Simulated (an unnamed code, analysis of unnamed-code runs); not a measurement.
# How high are the jumps of point defects in Ba₂ZnF₆ (I4/mmm)?

What do single jumps of point defects cost in Ba₂ZnF₆ (I4/mmm)? 4 of them are compared.

Plane-wave DFT (LDA) in the unnamed code. For each hop both ends were relaxed and joined by a climbing-image band in a supercell, at fixed charge and with no image-charge correction. Cells with an odd electron count are spin-polarised. Left out are bands with an unsampled step, a second maximum, a lower structure on the way or a barrier under 0.03 eV, hosts that distort, and hops whose barrier moves by over a quarter on a mesh of more points; some further systems are held out of this collection. These are calculated values, not measurements.

## (1) The hops

A hop between unlike places has two barriers. The larger one, the climb from the lower place, is used for the ranking. Forward is the direction in which the atom was set to move. A move is called local where the atom goes under 2 Å and keeps its one covalent partner, or under 1.7 Å into a vacancy: alone, such a move is unlikely to carry an atom through the crystal.

```csv
hop,charge,kind,largest displacement of an atom (Å),forward (eV),backward (eV),host atoms,k-points,core time
"V_F hop, path a",+1,jump,2.44,0.30,0.11,36,"one point at (¼, ¼, ¼)",17 min
"V_F hop, path b",0,jump,2.49,0.67,0.29,36,the zone centre alone,20 min
"V_F hop, path b",+1,jump,2.49,0.33,0.74,36,the zone centre alone,13 min
"V_F hop, path a",0,jump,2.84,1.05,0.75,36,"one point at (¼, ¼, ¼)",53 min
```

## (2) The surroundings of the moving atom

For the atom that moves farthest (on an interstitialcy path it can be the one pushed off its site), the atoms within 15 % of the nearest distance describe the place that it leaves and the one that it passes.

```csv
hop,charge,at the start,at the top,larger barrier (eV)
"V_F hop, path a",+1,2 Zn at 1.97 to 2.13 Å,1 Zn at 1.84 Å,0.30
"V_F hop, path b",0,4 Ba at 2.53 to 2.62 Å and 7 F at 2.80 to 2.90 Å,"2 Ba at 2.47 Å, 2 F at 2.58 Å and 1 Zn at 2.59 Å",0.67
"V_F hop, path b",+1,4 Ba at 2.53 to 2.59 Å and 6 F at 2.77 to 2.91 Å,3 Ba at 2.43 to 2.57 Å and 2 F at 2.57 Å,0.74
"V_F hop, path a",0,2 Zn at 2.02 to 2.15 Å,1 Zn at 1.90 Å,1.05
```

## (3) Outcome

* larger barrier, V_F hop, path a, charge plus 1: 0.30 eV
* larger barrier, V_F hop, path b, charge 0: 0.67 eV
* larger barrier, V_F hop, path b, charge plus 1: 0.74 eV
* larger barrier, V_F hop, path a, charge 0: 1.05 eV

**Reading.** Of the jumps kept, the larger barrier is lowest for V_F hop, path a at charge +1 (0.30 eV) and highest for V_F hop, path a at charge 0 (1.05 eV). With an assumed prefactor of 1e13 per second, one uphill hop a second along one path needs about 120 K for V_F hop, path a (+1) and 410 K for V_F hop, path a (0). Of the paths run at two charges, V_F hop, path a changes most, by the larger barrier: 0.30 eV at +1 and 1.05 eV at 0. The displacement differs between the charges (2.44 and 2.84 Å), so it isn't quite the same jump. Whether the added carriers are bound to the defect, and whether each charge is stable, wasn't tested. The sampling wasn't checked. The rows differ in cell or k-points. These are barriers of single jumps: diffusion also needs the defects, whose formation energies aren't counted here, and a chain of jumps that crosses the crystal. Other paths weren't searched, and for 2 of the 4 hops the top wasn't tested as a first-order saddle. Periodic copies stand 8.1 Å apart or more.

Wall times in the study that this comes from, which may hold more runs than are used here (unnamed code, cutoff 420 eV), on shared hosts:

| run | level | formula | atoms | charge | k-mesh | hardware | runs | wall time |
| --- | --- | --- | --- | --- | --- | --- | --- | --- |
| cell relaxation | LDA | Ba2ZnF6 | 9 | 0 | 9×9×9 | 4 threads of Arm Neoverse V1 | 1 | 75 s |
| relaxation of atoms | LDA | Ba8Zn4F23 | 35 | +1 | 1×1×1 | 4 threads of Arm Neoverse V1 | 2 | 14 to 21 s each |
| nudged elastic band | LDA | Ba8Zn4F23 | 35 | +1 | 1×1×1 | 4 threads of Arm Neoverse V1 | 1 | 2.7 min |
| SCF | LDA | Ba8Zn4F23 | 35 | +1 | 1×1×1 | 4 threads of Arm Neoverse V1 | 1 | 4.1 s |
| saddle search | LDA | Ba8Zn4F23 | 35 | +1 | 1×1×1 | 4 threads of Arm Neoverse V1 | 1 | 3 min |
| relaxation of atoms | LDA, spin-polarised | Ba8Zn4F23 | 35 | 0 | 1×1×1 | 4 threads of Arm Neoverse V1 | 2 | 28 to 33 s each |
| nudged elastic band | LDA, spin-polarised | Ba8Zn4F23 | 35 | 0 | 1×1×1 | 4 threads of Arm Neoverse V1 | 1 | 4 min |
| SCF | LDA, spin-polarised | Ba8Zn4F23 | 35 | 0 | 1×1×1 | 4 threads of Arm Neoverse V1 | 1 | 8.9 s |
| saddle search | LDA, spin-polarised | Ba8Zn4F23 | 35 | 0 | 1×1×1 | 4 threads of Arm Neoverse V1 | 1 | 2.6 min |
| nudged elastic band (altered settings) | LDA, spin-polarised | Ba8Zn4F23 | 35 | 0 | 1×1×1 | 4 threads of Arm Neoverse V1 | 1 | 3.9 min |
| cell relaxation | LDA | Ba2ZnF6 | 9 | 0 | 9×9×9 | 4 threads of Arm Neoverse V2 | 2 | 61 to 75 s each |
| relaxation of atoms | LDA | Ba8Zn4F23 | 35 | +1 | 1×1×1 | 4 threads of Arm Neoverse V2 | 2 | 29 s each |
| nudged elastic band | LDA | Ba8Zn4F23 | 35 | +1 | 1×1×1 | 4 threads of Arm Neoverse V2 | 1 | 3.2 min |
| SCF | LDA | Ba8Zn4F23 | 35 | +1 | 1×1×1 | 4 threads of Arm Neoverse V2 | 1 | 8 s |
| relaxation of atoms | LDA, spin-polarised | Ba8Zn4F23 | 35 | 0 | 1×1×1 | 4 threads of Arm Neoverse V2 | 2 | 64 to 68 s each |
| nudged elastic band | LDA, spin-polarised | Ba8Zn4F23 | 35 | 0 | 1×1×1 | 4 threads of Arm Neoverse V2 | 1 | 11 min |
| SCF | LDA, spin-polarised | Ba8Zn4F23 | 35 | 0 | 1×1×1 | 4 threads of Arm Neoverse V2 | 1 | 19 s |
| nudged elastic band (altered settings) | LDA, spin-polarised | Ba8Zn4F23 | 35 | 0 | 1×1×1 | 4 threads of Arm Neoverse V2 | 1 | 11 min |

[Logs are printed without paths, hosts, clocks, repeated set-up lines and the standing remarks that a program may print on its own settings, such as how far it seeks lower states.]

[Hosts, paths, dates, database ids (printed as entryN), source tags and the programs' standing remarks are cut or masked in the printed files.]
